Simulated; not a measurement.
**From response functions to U, by hand: CrTe4Au**

What arithmetic lies between the response of the shell of CrTe4Au and its U?

Main program and level: unnamed code; PBE, U by linear response; plane waves, collinear spin, no spin–orbit coupling.

### Step 1. Starting point

Symmetry: P2/m, No. 10, monoclinic system. Conventional cell: a = 5.608 Å, b = 4.042 Å, c = 7.573 Å, α = 90.00°, β = 91.10°, γ = 90.00°. Cr has 6 Te at 2.75 to 2.77 Å nearest. Nearest to Te lie 2 Au at 2.69 Å and 1 Cr at 2.75 Å. Nearest to Te lie 2 Cr at 2.77 Å and 1 Te at 2.85 Å and 1 Au at 3.32 Å. Au has 6 Te at 2.69 to 3.32 Å nearest. Farther neighbours and most contacts between anions are not listed.

The cell comes from a database of computed structures, and need not be the one that the compound takes in experiment.

### Step 2. The response run

The input, input.yaml:

```yaml
crystal:
  lattice:
    - [5.607899173, 0.0, 0.0]
    - [0.0, 4.04164281, 0.0]
    - [-0.144877854, 0.0, 7.571683356]
  atoms:
    - { symbol: Cr, position: [0.0, 0.5, 0.5], spin: 3.9 }
    - { symbol: Te, position: [0.78514469, 0.5, 0.16999537] }
    - { symbol: Te, position: [0.70268527, 0.0, 0.61605974] }
    - { symbol: Te, position: [0.21485531, 0.5, 0.83000463] }
    - { symbol: Te, position: [0.29731473, 0.0, 0.38394026] }
    - { symbol: Au, position: [0.0, 0.0, 0.0] }
magnetization:
  spin_polarized: true
kpoints:
  mp_grid: { grid: [3, 6, 3] }
hamiltonian:
  xc: pbe
  hubbard:
    sites: [{ species: Cr, l: d, u_eff: linear-response }]
    lr: { qmesh: [1, 2, 1] }
scf:
  occupations: { method: fermi_dirac, width: 0.05 }
output:
  eigenvalues: true
```

The run is started by

```sh
$ dft run input.yaml --threads 4 --pin off --max-ram 9216MiB --backend cpu --events-out ev --progress --plain --runs-dir out
```

Numbers of over 12 decimals in the logs are rounded to 6 here.

What it wrote:

```text
Cr: projections on atomic orbitals take those of the free atom [Ne] 3s2 3p6 3d5 4s1, of charge +0.00 (hamiltonian.pseudopotentials.projection_atoms); the dataset's partial waves leave at most 7.0e-7 of an orbital's norm unspanned inside its sphere
[...]
k-point 1 ↑: bands = [... 45 lower, 8.1046, 8.1710, 8.4216, 9.0256, 9.4619, 10.5575, 11.6129, 11.8009, ... 8 higher]
  k-point 2 ↑: bands = [... 45 lower, 7.8101, 8.1832, 8.4918, 8.8083, 9.1679, 10.9952, 10.9990, 11.3110, ... 8 higher]
  k-point 19 ↓: bands = [... 45 lower, 8.9281, 9.1605, 10.6326, 10.9530, 12.3181, 13.4724, 13.8015, 14.0193, ... 8 higher]
Occupation matrices written to <dir>
[key lines of the parts left out:]
SCF converged after 14 iterations
Magnetization: 3.0411 μB (50.0206 up, 46.9794 down)
Free energy (F): -44445.708639 eV
Fermi energy:    9.989234 eV
```

Elapsed: 2.6 min, on 4 threads of Intel Xeon 6975P-C (Granite Rapids), shared host; peak memory 1.9 GiB.

The cell holds one Cr shell, so at each wavevector the bare response χ₀ and the screened one χ are single numbers (electrons per eV of shift):

| q (fractions) | weight | χ₀ | χ |
| --- | --- | --- | --- |
| 0 0 0 | 0.5 | -0.6391 | -0.1851 |
| 0 -0.5 0 | 0.5 | -0.7119 | -0.1838 |

### Step 3. U from the wavevectors

In the supercell that the mesh stands for, the matrices χ₀ and χ are diagonal in q. The on-site element of χ₀⁻¹ − χ⁻¹ is then the weighted mean of 1/χ₀(q) − 1/χ(q):

| q | 1/χ₀ | 1/χ | difference (eV) | × weight |
| --- | --- | --- | --- | --- |
| 0 0 0 | -1.565 | -5.402 | 3.838 | 1.919 |
| 0 -0.5 0 | -1.405 | -5.441 | 4.036 | 2.018 |

The sum is U = 3.94 eV.

### Step 4. A self-consistent U

Changes to input.yaml since step 2:

```diff
@@ -15,3 +15,3 @@
 kpoints:
-  mp_grid: { grid: [3, 6, 3] }
+  mp_grid: { grid: [3, 5, 3] }
 hamiltonian:
@@ -19,4 +19,4 @@
   hubbard:
-    sites: [{ species: Cr, l: d, u_eff: linear-response }]
-    lr: { qmesh: [1, 2, 1] }
+    sites: [{ species: Cr, l: d, u_eff: self-consistent }]
+    lr: { max_cycles: 12 }
 scf:
```

What it wrote:

```text
[...]
LR-U cycle 1: input U_eff = [0.000] eV
Crystal: 6 atoms, lattice volume = 171.613 Å³
Basis set: ecut = 420 eV, 3389 PW (Γ)
Bands: 61, of which v1, the nominal top of the filled ones, is band 49 counted from 1 (48 counted from 0)
Symmetry: 4 space group operations
[...]
k-points: 15 of 45
[...]
Starting moments: Σ|m| = 3.9 μB on 1 of 6 sites
[...]
k-point 1 ↑: bands = [... 45 lower, 8.0908, 8.1696, 8.3995, 9.0215, 9.4579, 10.5183, 11.6116, 11.8018, ... 8 higher]
  k-point 2 ↑: bands = [... 45 lower, 7.9338, 8.1000, 8.3052, 8.8067, 8.8683, 10.6384, 10.8947, 11.2946, ... 8 higher]
  k-point 14 ↓: bands = [... 45 lower, 8.8496, 9.3684, 10.7255, 10.8672, 12.4056, 13.7473, 14.1036, 14.2703, ... 8 higher]
Occupation matrices written to <dir>
[key lines of the parts left out:]
SCF converged after 14 iterations
Magnetization: 3.0560 μB (50.0280 up, 46.9720 down)
Free energy (F): -44445.476116 eV
Fermi energy:    9.983168 eV
```

The job ended after 93 s (4 threads; peak memory 0.94 GiB; 5.8 min of CPU time).

This run (PBE, one cell, self-consistent) fed each U back as the input of the next response:

| cycle | U in (eV) | U out (eV) |
| --- | --- | --- |
| 1 | 0 | 3.792 |
| 2 | 3.792 | 4.411 |
| 3 | 4.411 | 4.51 |
| last | ? | ? |

Take U out as linear in U in through cycles 2 and 3: the slope is (4.51 − 4.411) / (4.411 − 3.792) = 0.160, and the fixed point U = (4.411 − (0.160) × 3.792) / (1 − (0.160)) = 4.53 eV.

### Step 5. What came out

| Quantity | Value |
| --- | --- |
| U by hand | 3.94 eV |
| the program's plain matrix element | 3.94 eV |
| the U that it reports | 3.94 eV |
| fixed point from cycles 2 and 3 | 4.53 eV |
| U after 5 cycles | 4.53 eV |

The hand sum gives 3.94 eV against the program's plain element of 3.94 eV. The point q = 0 alone, where all images are shifted together, would give 3.84 eV. Inverting the averaged responses instead, 1/⟨χ₀⟩ − 1/⟨χ⟩ = 3.94 eV, leaves out how a shift on one site moves its neighbours. The line through two cycles predicts 4.53 eV; the run ended at 4.53 eV after 5 cycles. A slope between 0 and 1 makes the cycles close in from one side. That run uses one cell, so its U is not converged with the distance between images. U belongs to the state on which the response was measured and to the projectors (the default); the state printed in the log is the closing SCF at the computed U.

[Logs and program files are shortened in this print: banners, set-up blocks, solver, clock and traceback lines can be left out without a mark of their own.]

[Logs are printed without paths, hosts, clocks, repeated set-up lines and the standing remarks that a program may print on its own settings, such as how far it seeks lower states.]

[Hosts, paths, dates, database ids (printed as entryN), source tags and the programs' standing remarks are cut or masked in the printed files.]

[Where a cell is said to come from a database of computed structures, the database is the Materials Project.]
